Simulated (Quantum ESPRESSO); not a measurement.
# Collinear magnetic orders of CaMnBi2 with Quantum ESPRESSO, part 2 of 2

Wanted: the moments of CaMnBi2 and the energy of each order that was tried.

Quantum ESPRESSO 7.5; PBE; plane waves with GBRV 1.5 PBE potentials, no spin-orbit coupling.

So far, absolute magnetization (μB): step 2 (run 1 (ferro ++)) 8.74.

### Step 3. Run 2, typed as antiferro +−

Input file pw.in:

```
&CONTROL
  calculation = 'scf'
  prefix = 'pwscf'
  outdir = './tmp'
  pseudo_dir = './pseudo'
  disk_io = 'nowf'
/
&SYSTEM
  ibrav = 0
  celldm(1) = 8
  nat = 8
  ntyp = 4
  ecutwfc = 40
  ecutrho = 280
  nbnd = 69
  occupations = 'smearing'
  smearing = 'fd'
  degauss = 0.00367493
  nspin = 2
  starting_magnetization(1) = 0
  starting_magnetization(2) = 0.2333
  starting_magnetization(3) = -0.2333
  starting_magnetization(4) = 0
/
&ELECTRONS
  conv_thr = 1.6d-08
  electron_maxstep = 150
  mixing_beta = 0.3
/
ATOMIC_SPECIES
Ca     40.0780 ca_pbe_v1.uspp.F.UPF
Mn1    54.9380 mn_pbe_v1.5.uspp.F.UPF
Mn2    54.9380 mn_pbe_v1.5.uspp.F.UPF
Bi    208.9804 bi_pbe_v1.uspp.F.UPF
CELL_PARAMETERS alat
   1.0629709451020    0.0000000000000    0.0000000000000
   0.0000000000000    1.0629709451020    0.0000000000000
   0.0000000000000    0.0000000000000    2.6172706826067
ATOMIC_POSITIONS crystal
Ca      0.0000000000    0.5000000000    0.7240000000
Ca      0.5000000000    0.0000000000    0.2760000000
Mn1     0.0000000000    0.0000000000    0.0000000000
Mn2     0.5000000000    0.5000000000    0.0000000000
Bi      0.0000000000    0.0000000000    0.5000000000
Bi      0.5000000000    0.5000000000    0.5000000000
Bi      0.0000000000    0.5000000000    0.1615000000
Bi      0.5000000000    0.0000000000    0.8385000000
K_POINTS automatic
8 8 4 0 0 0
```

Started as:

```console
$ OMP_NUM_THREADS=1 mpirun -n 4 pw.x -nk 4 -in pw.in > pw.out
```

What it wrote:

```text
[banner, memory and clock lines left out]
Program PWSCF v.7.5 starts

     Message from routine setup:
     using ibrav=0 with symmetry is DISCOURAGED, use correct ibrav instead

     bravais-lattice index     =            0
     lattice parameter (alat)  =       8.0000  a.u.
     unit-cell volume          =    1514.1238 (a.u.)^3
     number of atoms/cell      =            8
     number of atomic types    =            4
     number of electrons       =       110.00
     number of Kohn-Sham states=           69
     kinetic-energy cutoff     =      40.0000  Ry
     charge density cutoff     =     280.0000  Ry
     scf convergence threshold =      1.6E-08
     mixing beta               =       0.3000
     number of iterations used =            8  plain     mixing
     Exchange-correlation= SLA  PW   PBE  PBE
                           (   1   4   3   4   0   0   0)

     celldm(1)=   8.000000  celldm(2)=   0.000000  celldm(3)=   0.000000
     celldm(4)=   0.000000  celldm(5)=   0.000000  celldm(6)=   0.000000

     crystal axes: (cart. coord. in units of alat)
               a(1) = (   1.062971   0.000000   0.000000 )
               a(2) = (   0.000000   1.062971   0.000000 )
               a(3) = (   0.000000   0.000000   2.617271 )

     reciprocal axes: (cart. coord. in units 2 pi/alat)
               b(1) = (  0.940759  0.000000  0.000000 )
               b(2) = (  0.000000  0.940759  0.000000 )
               b(3) = (  0.000000  0.000000  0.382077 )

     PseudoPot. # 1 for Ca read from file:
     ca_pbe_v1.uspp.F.UPF
     Pseudo is Ultrasoft + core correction, Zval = 10.0

     PseudoPot. # 2 for Mn read from file:
     mn_pbe_v1.5.uspp.F.UPF
     Pseudo is Ultrasoft + core correction, Zval = 15.0

     PseudoPot. # 3 for Mn read from file:
     mn_pbe_v1.5.uspp.F.UPF
     Pseudo is Ultrasoft + core correction, Zval = 15.0

     PseudoPot. # 4 for Bi read from file:
     bi_pbe_v1.uspp.F.UPF
     Pseudo is Ultrasoft + core correction, Zval = 15.0

     atomic species   valence    mass     pseudopotential
     Ca               10.00    40.07800     Ca( 1.00)
     Mn1              15.00    54.93800     Mn( 1.00)
     Mn2              15.00    54.93800     Mn( 1.00)
     Bi               15.00   208.98040     Bi( 1.00)

     Starting magnetic structure
     atomic species   magnetization
     Ca              0.000
     Mn1             0.233
     Mn2            -0.233
     Bi              0.000

      8 Sym. Ops. (no inversion) found

   Cartesian axes

     site n.     atom                  positions (alat units)
         1        Ca     tau(   1) = (   0.0000000   0.5314855   1.8949040  )
         2        Ca     tau(   2) = (   0.5314855   0.0000000   0.7223667  )
         3        Mn1    tau(   3) = (   0.0000000   0.0000000   0.0000000  )
         4        Mn2    tau(   4) = (   0.5314855   0.5314855   0.0000000  )
         5        Bi     tau(   5) = (   0.0000000   0.0000000   1.3086353  )
         6        Bi     tau(   6) = (   0.5314855   0.5314855   1.3086353  )
         7        Bi     tau(   7) = (   0.0000000   0.5314855   0.4226892  )
         8        Bi     tau(   8) = (   0.5314855   0.0000000   2.1945815  )

     number of k points=    45  Fermi-Dirac smearing, width (Ry)=  0.0037
                       cart. coord. in units 2pi/alat
        k(    1) = (   0.0000000   0.0000000   0.0000000), wk =   0.0039062
        k(    2) = (   0.0000000   0.0000000   0.0955194), wk =   0.0078125
        k(    3) = (   0.0000000   0.0000000  -0.1910387), wk =   0.0039062
        k(    4) = (   0.0000000   0.1175949   0.0000000), wk =   0.0156250
        k(    5) = (   0.0000000   0.1175949   0.0955194), wk =   0.0312500
        [... 40 further k-points ...]

     Dense  grid:   119783 G-vectors     FFT dimensions: (  45,  45, 120)

     Smooth grid:    51753 G-vectors     FFT dimensions: (  36,  36,  90)

     Check: negative core charge=   -0.000015
     Generating pointlists ...
     new r_m :   0.3264 (alat units)  2.6114 (a.u.) for type    1
     new r_m :   0.2801 (alat units)  2.2409 (a.u.) for type    2
     new r_m :   0.2801 (alat units)  2.2409 (a.u.) for type    3
     new r_m :   0.2801 (alat units)  2.2409 (a.u.) for type    4

     Initial potential from superposition of free atoms

     starting charge     104.9887, renormalised to     110.0000

     negative rho (up, down):  8.694E-02 8.693E-02
     Starting wfcs are   82 randomized atomic wfcs

     Self-consistent Calculation

     iteration #  1     ecut=    40.00 Ry     beta= 0.30
     Davidson diagonalization with overlap
     ethr =  1.00E-02,  avg # of iterations =  5.0

     negative rho (up, down):  8.724E-02 8.724E-02

     total energy              =   -1285.84097866 Ry
     estimated scf accuracy    <      65.02604126 Ry

     total magnetization       =    -0.00 Bohr mag/cell
     absolute magnetization    =     1.01 Bohr mag/cell

     iteration #  2     ecut=    40.00 Ry     beta= 0.30
     Davidson diagonalization with overlap
     ethr =  1.00E-02,  avg # of iterations =  7.4

     negative rho (up, down):  8.500E-02 8.499E-02

     total energy              =   -1270.77473384 Ry
     estimated scf accuracy    <     736.29910778 Ry

     total magnetization       =    -0.01 Bohr mag/cell
     absolute magnetization    =     0.74 Bohr mag/cell

     [... further iterations left out ...]

     iteration # 17     ecut=    40.00 Ry     beta= 0.30
     Davidson diagonalization with overlap
     ethr =  4.77E-10,  avg # of iterations =  2.5

     negative rho (up, down):  8.880E-02 8.911E-02

     total energy              =   -1313.52937677 Ry
     estimated scf accuracy    <       0.00000014 Ry

     total magnetization       =     0.00 Bohr mag/cell
     absolute magnetization    =     8.71 Bohr mag/cell

     iteration # 18     ecut=    40.00 Ry     beta= 0.30
     Davidson diagonalization with overlap
     ethr =  1.24E-10,  avg # of iterations =  3.2

     negative rho (up, down):  8.879E-02 8.910E-02

     Magnetic moment per site  (integrated on atomic sphere of radius R)
     atom   1 (R=0.326)  charge=  8.6330  magn= -0.0000
     atom   2 (R=0.326)  charge=  8.6330  magn= -0.0000
     atom   3 (R=0.280)  charge= 13.6739  magn=  3.9675
     atom   4 (R=0.280)  charge= 13.6747  magn= -3.9676
     atom   5 (R=0.280)  charge= 12.3805  magn= -0.0062
     atom   6 (R=0.280)  charge= 12.3816  magn=  0.0062
     atom   7 (R=0.280)  charge= 12.4408  magn= -0.0000
     atom   8 (R=0.280)  charge= 12.4408  magn= -0.0000

     End of self-consistent calculation

     [... lines left out ...]
     the Fermi energy is    10.1630 ev

!    total energy              =   -1313.52937681 Ry
     estimated scf accuracy    <          7.5E-09 Ry
     smearing contrib. (-TS)   =      -0.00094017 Ry
     internal energy E=F+TS    =   -1313.52843664 Ry

     The total energy is F=E-TS. E is the sum of the following terms:
     one-electron contribution =    -609.65018643 Ry
     hartree contribution      =     355.68243435 Ry
     xc contribution           =    -335.82777402 Ry
     ewald contribution        =    -723.73291055 Ry

     total magnetization       =     0.00 Bohr mag/cell
     absolute magnetization    =     8.71 Bohr mag/cell

     convergence has been achieved in  18 iterations
```

Elapsed: 5.3 min, on 4 MPI ranks of Intel Xeon Platinum 8375C at 2.90GHz (Ice Lake), shared host; peak memory 1.6 GiB; 21 min of CPU time.

Spin moment in the atom's sphere by atom:

```csv
atom,spin moment in the atom's sphere (μB)
Ca1,0.00
Ca2,0.00
Mn3,3.97
Mn4,-3.97
Bi5,-0.01
Bi6,0.01
Bi7,0.00
Bi8,0.00
```

Numbers from this step:

* smearing term TS: 0.01279 eV
* magnetization: 0 μB
* absolute magnetization: 8.708 μB
* final state: antiferromagnetic

### Step 4. Run 3 (no spin polarisation)

Edit pw.in of step 3 so:

```diff
@@ -11,3 +11,3 @@
   nat = 8
-  ntyp = 4
+  ntyp = 3
   ecutwfc = 40
@@ -18,7 +18,2 @@
   degauss = 0.00367493
-  nspin = 2
-  starting_magnetization(1) = 0
-  starting_magnetization(2) = 0.2333
-  starting_magnetization(3) = -0.2333
-  starting_magnetization(4) = 0
 /
@@ -31,4 +26,3 @@
 Ca     40.0780 ca_pbe_v1.uspp.F.UPF
-Mn1    54.9380 mn_pbe_v1.5.uspp.F.UPF
-Mn2    54.9380 mn_pbe_v1.5.uspp.F.UPF
+Mn     54.9380 mn_pbe_v1.5.uspp.F.UPF
 Bi    208.9804 bi_pbe_v1.uspp.F.UPF
@@ -41,4 +35,4 @@
 Ca      0.5000000000    0.0000000000    0.2760000000
-Mn1     0.0000000000    0.0000000000    0.0000000000
-Mn2     0.5000000000    0.5000000000    0.0000000000
+Mn      0.0000000000    0.0000000000    0.0000000000
+Mn      0.5000000000    0.5000000000    0.0000000000
 Bi      0.0000000000    0.0000000000    0.5000000000
```

What it wrote:

```text
     [... lines left out ...]
Program PWSCF v.7.5 starts
     [... lines left out ...]
     number of atoms/cell      =            8
     [... lines left out ...]
     number of electrons       =       110.00
     number of Kohn-Sham states=           69
     kinetic-energy cutoff     =      40.0000  Ry
     charge density cutoff     =     280.0000  Ry
     scf convergence threshold =      1.6E-08
     [... lines left out ...]
     16 Sym. Ops., with inversion, found ( 8 have fractional translation)
     [... lines left out ...]
     number of k points=    45  Fermi-Dirac smearing, width (Ry)=  0.0037
     [... lines left out ...]
     iteration # 17     ecut=    40.00 Ry     beta= 0.30
     [... lines left out ...]
     the Fermi energy is    10.0216 ev
!    total energy              =   -1313.29810296 Ry
     estimated scf accuracy    <          2.7E-09 Ry
     smearing contrib. (-TS)   =      -0.00838505 Ry
     [... lines left out ...]
     convergence has been achieved in  17 iterations
```

Wall time 2.4 min (4 MPI ranks); peak memory 1.1 GiB; 9.7 min of CPU time.

This step gave:

```yaml
smearing_term_ts: 0.1141 eV
final_state: non-magnetic (no spin polarisation)
```

### Step 5. Ranking

An order is kept where moments of 0.15 μB or more survive with the typed signs; meshes match where a doubled cell samples the same k points as the first cell.

Orders:

```
               start        final state  typed order kept  energy over the lowest (meV a seeded atom)  largest site moment (μB)  net moment (μB a cell of the first run)  mesh matched  CPU time (s)
            ferro ++      ferromagnetic               yes                                       264.8                     3.962                                    8.187           yes          1328
        antiferro +-  antiferromagnetic               yes                                           0                     3.968                                        0           yes          1280
no spin polarisation       non-magnetic                 -                                        1573                         0                                        0           yes         582.1
```

### Step 6. What came out

```
lowest state found      : antiferromagnetic (from antiferro +-)
largest site moment     : 3.97 μB
next state with moments : ferromagnetic, 265 meV a seeded atom higher
state without moments   : 1573 meV a seeded atom higher
```

**Reading.** Forming the moments gains more than four times the spread of the orders, as local moments do. This is the lowest of 3 collinear or spinless starts, no proof of the ground state.

[Logs and program files are shortened in this print: banners, set-up blocks, solver, clock and traceback lines can be left out without a mark of their own.]

[Logs are printed without paths, hosts, clocks, repeated set-up lines and the standing remarks that a program may print on its own settings, such as how far it seeks lower states.]

[Hosts, paths, dates, database ids (printed as entryN), source tags and the programs' standing remarks are cut or masked in the printed files.]

[Where a cell is said to come from a database of computed structures, the database is the Materials Project.]
